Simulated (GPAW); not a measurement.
**Collinear magnetic orders of GdRu2 with GPAW**

A self-consistent run ends on one state, which hangs on the start. Several orders of GdRu2 are started in GPAW and their energies compared.

Program: GPAW 26.7.0. Level of theory: PBE with U = 6 eV on Gd f; plane waves with GPAW's PAW setups, scalar-relativistic. Results are calculated unless marked as measured.

Report form: the programs' logs are mostly left out.

## Step 1: Set-up

Symmetry: R-3m, No. 166, trigonal system. Conventional cell: a = 5.340 Å, b = 5.340 Å, c = 13.046 Å, α = 90.00°, β = 90.00°, γ = 120.00°. Nearest to Gd lie 12 Ru at 3.12 to 3.13 Å and 4 Gd at 3.26 to 3.27 Å. Nearest to Ru lie 6 Ru at 2.66 to 2.67 Å and 6 Gd at 3.13 Å. Nearest to Ru lie 6 Ru at 2.66 to 2.67 Å and 6 Gd at 3.12 to 3.13 Å. Farther neighbours are not listed.

The cell comes from a database of computed structures and need not be the stable phase.

## Step 2: Run 1 (ferro ++)

The parallel start comes first: it fits the smallest cell, keeps the most symmetry and shows whether parallel moments form. A Hubbard term is added for the open shell, at a value in common use.

order1.py

```python
import json
import numpy as np
from ase import Atoms
from ase.parallel import paropen, parprint
from gpaw import GPAW

atoms = Atoms(['Gd', 'Gd', 'Ru', 'Ru', 'Ru', 'Ru'],
    cell=[[2.66981665, 1.54141936, 4.34874623],
         [-2.66981665, 1.54141936, 4.34874623],
         [0.0, -3.08283873, 4.34874623]],
    scaled_positions=[[0.37505074, 0.37505074, 0.37505074],
         [0.62500757, 0.62500757, 0.62500757],
         [0.99999588, 0.99999588, 0.99999588],
         [4.895e-05, 4.895e-05, 0.50000414],
         [0.50000414, 4.895e-05, 4.895e-05],
         [4.895e-05, 0.50000414, 4.895e-05]],
    pbc=True,
    magmoms=[7.0, 7.0, 0.0, 0.0, 0.0, 0.0])
atoms.calc = GPAW(mode={'name': 'pw', 'ecut': 700},
    xc='PBE',
    kpts={'size': (8, 8, 8), 'gamma': True},
    occupations={'name': 'fermi-dirac', 'width': 0.05},
    convergence={'density': 1e-05, 'energy': 1e-05},
    maxiter=200,
    setups={'Gd': ':f,6.0'},
    symmetry={'tolerance': 1e-4},
    txt='order1.txt')
e = atoms.get_potential_energy(force_consistent=True)
res = {'free_energy': e, 'energy_sigma0': atoms.get_potential_energy(), 'fermi_energy': atoms.calc.get_fermi_level()}
res['moments'] = atoms.get_magnetic_moments().tolist()
res['total'] = atoms.get_magnetic_moment()
parprint('site moments (muB):', np.round(res['moments'], 3))
parprint(f"total moment: {res['total']:.3f} muB")
parprint(f'free energy: {e:.6f} eV')
atoms.calc.write('order1.gpw')
with paropen('results.json', 'w') as f:
    json.dump(res, f)
```

Command:

```sh
$ OMP_NUM_THREADS=1 mpirun -n 4 gpaw python order1.py > order1.log
```

The job ended after 8.2 min (4 MPI ranks of Arm Neoverse V2, shared host; peak memory 2.2 GiB; 33 min of CPU time).

Spin moment in the augmentation sphere by atom:

| atom | spin moment in the augmentation sphere (μB) |
| --- | --- |
| Gd1 | 6.99 |
| Gd2 | 6.99 |
| Ru3 | -0.27 |
| Ru4 | -0.26 |
| Ru5 | -0.26 |
| Ru6 | -0.26 |

Numbers from this step:

- magnetization: 13.46 μB
- final state: ferromagnetic

After 18 cycles the largest moment stands at 6.99 μB.

## Step 3: Run 2 (antiferro +-)

Reversing part of the moments tests the sign of the couplings between them.

order2.py is the script of step 2 with these lines changed:

```diff
@@ -17,3 +17,3 @@
     pbc=True,
-    magmoms=[7.0, 7.0, 0.0, 0.0, 0.0, 0.0])
+    magmoms=[7.0, -7.0, 0.0, 0.0, 0.0, 0.0])
 atoms.calc = GPAW(mode={'name': 'pw', 'ecut': 700},
@@ -26,3 +26,3 @@
     symmetry={'tolerance': 1e-4},
-    txt='order1.txt')
+    txt='order2.txt')
 e = atoms.get_potential_energy(force_consistent=True)
@@ -34,3 +34,3 @@
 parprint(f'free energy: {e:.6f} eV')
-atoms.calc.write('order1.gpw')
+atoms.calc.write('order2.gpw')
 with paropen('results.json', 'w') as f:
```

Command:

```sh
$ OMP_NUM_THREADS=1 mpirun -n 4 gpaw python order2.py > order2.log
```

Wall time 7.3 min (4 MPI ranks); peak memory 2.1 GiB; 29 min of CPU time.

Spin moment in the augmentation sphere by atom:

| atom | spin moment in the augmentation sphere (μB) |
| --- | --- |
| Gd1 | 6.96 |
| Gd2 | -6.96 |
| Ru3 | 0.00 |
| Ru4 | 0.00 |
| Ru5 | 0.00 |
| Ru6 | 0.00 |

Read from the output:

```
magnetization : 0 μB
final state   : antiferromagnetic
```

It lies 18.5 meV a seeded atom over the first start, and its largest moment is 6.96 μB against 6.99 μB.

## Step 4: Order 3, typed as no spin polarisation

A run without seeds gives the energy of the state without moments.

nospin.py is the script of step 3 with these lines changed:

```diff
@@ -16,4 +16,3 @@
          [4.895e-05, 0.50000414, 4.895e-05]],
-    pbc=True,
-    magmoms=[7.0, -7.0, 0.0, 0.0, 0.0, 0.0])
+    pbc=True)
 atoms.calc = GPAW(mode={'name': 'pw', 'ecut': 700},
@@ -26,11 +25,7 @@
     symmetry={'tolerance': 1e-4},
-    txt='order2.txt')
+    txt='nospin.txt')
 e = atoms.get_potential_energy(force_consistent=True)
 res = {'free_energy': e, 'energy_sigma0': atoms.get_potential_energy(), 'fermi_energy': atoms.calc.get_fermi_level()}
-res['moments'] = atoms.get_magnetic_moments().tolist()
-res['total'] = atoms.get_magnetic_moment()
-parprint('site moments (muB):', np.round(res['moments'], 3))
-parprint(f"total moment: {res['total']:.3f} muB")
 parprint(f'free energy: {e:.6f} eV')
-atoms.calc.write('order2.gpw')
+atoms.calc.write('nospin.gpw')
 with paropen('results.json', 'w') as f:
```

Command:

```sh
$ OMP_NUM_THREADS=1 mpirun -n 4 gpaw python nospin.py > nospin.log
```

Elapsed: 11 min, on 4 MPI ranks; peak memory 1.6 GiB; 45 min of CPU time.

Numbers from this step:

| Item | Value |
| --- | --- |
| final state | non-magnetic (no spin polarisation) |

It lies 12156 meV a seeded atom over the first start.

## Step 5: Ranking

These are free energies at a smearing of 0.05 eV, so its entropy term is in the differences. They are divided by the number of seeded atoms, so that cells of unlike size compare.

Orders:

| start | final state | typed order kept | energy over the lowest (meV a seeded atom) | largest site moment (μB) | net moment (μB a primitive cell) | mesh matched | CPU time (s) |
| --- | --- | --- | --- | --- | --- | --- | --- |
| ferro ++ | ferromagnetic | yes | 0 | 6.987 | 13.46 | yes | 1965 |
| antiferro +- | antiferromagnetic | yes | 18.46 | 6.964 | 0 | yes | 1756 |
| no spin polarisation | non-magnetic | - | 12156 | 0 | 0 | yes | 2694 |

## Step 6: Summary of results

| Quantity | Value |
| --- | --- |
| lowest state found | ferromagnetic (typed ferro ++) |
| largest site moment | 6.99 μB |
| next state | antiferromagnetic, 18.5 meV a seeded atom higher |
| run without spin seeds, over the lowest | 12156 meV a seeded atom |

**Reading.** The lowest state found is ferromagnetic, reached from the start ferro ++, with moments up to 6.99 μB. The next state costs 18 meV a seeded atom. Under a U a spinless open shell is left with part-filled orbitals, which the U penalises, so its energy is no clean measure of what the moments gain. This is the lowest of 3 finished starts, no proof of the ground state. The f shell is half filled, so the spin-only picture is fair.

[Logs and program files are shortened in this print: banners, set-up blocks, solver, clock and traceback lines can be left out without a mark of their own.]

[Logs are printed without paths, hosts, clocks, repeated set-up lines and the standing remarks that a program may print on its own settings, such as how far it seeks lower states.]

[Hosts, paths, dates, database ids (printed as entryN), source tags and the programs' standing remarks are cut or masked in the printed files.]

[Where a cell is said to come from a database of computed structures, the database is the Materials Project.]
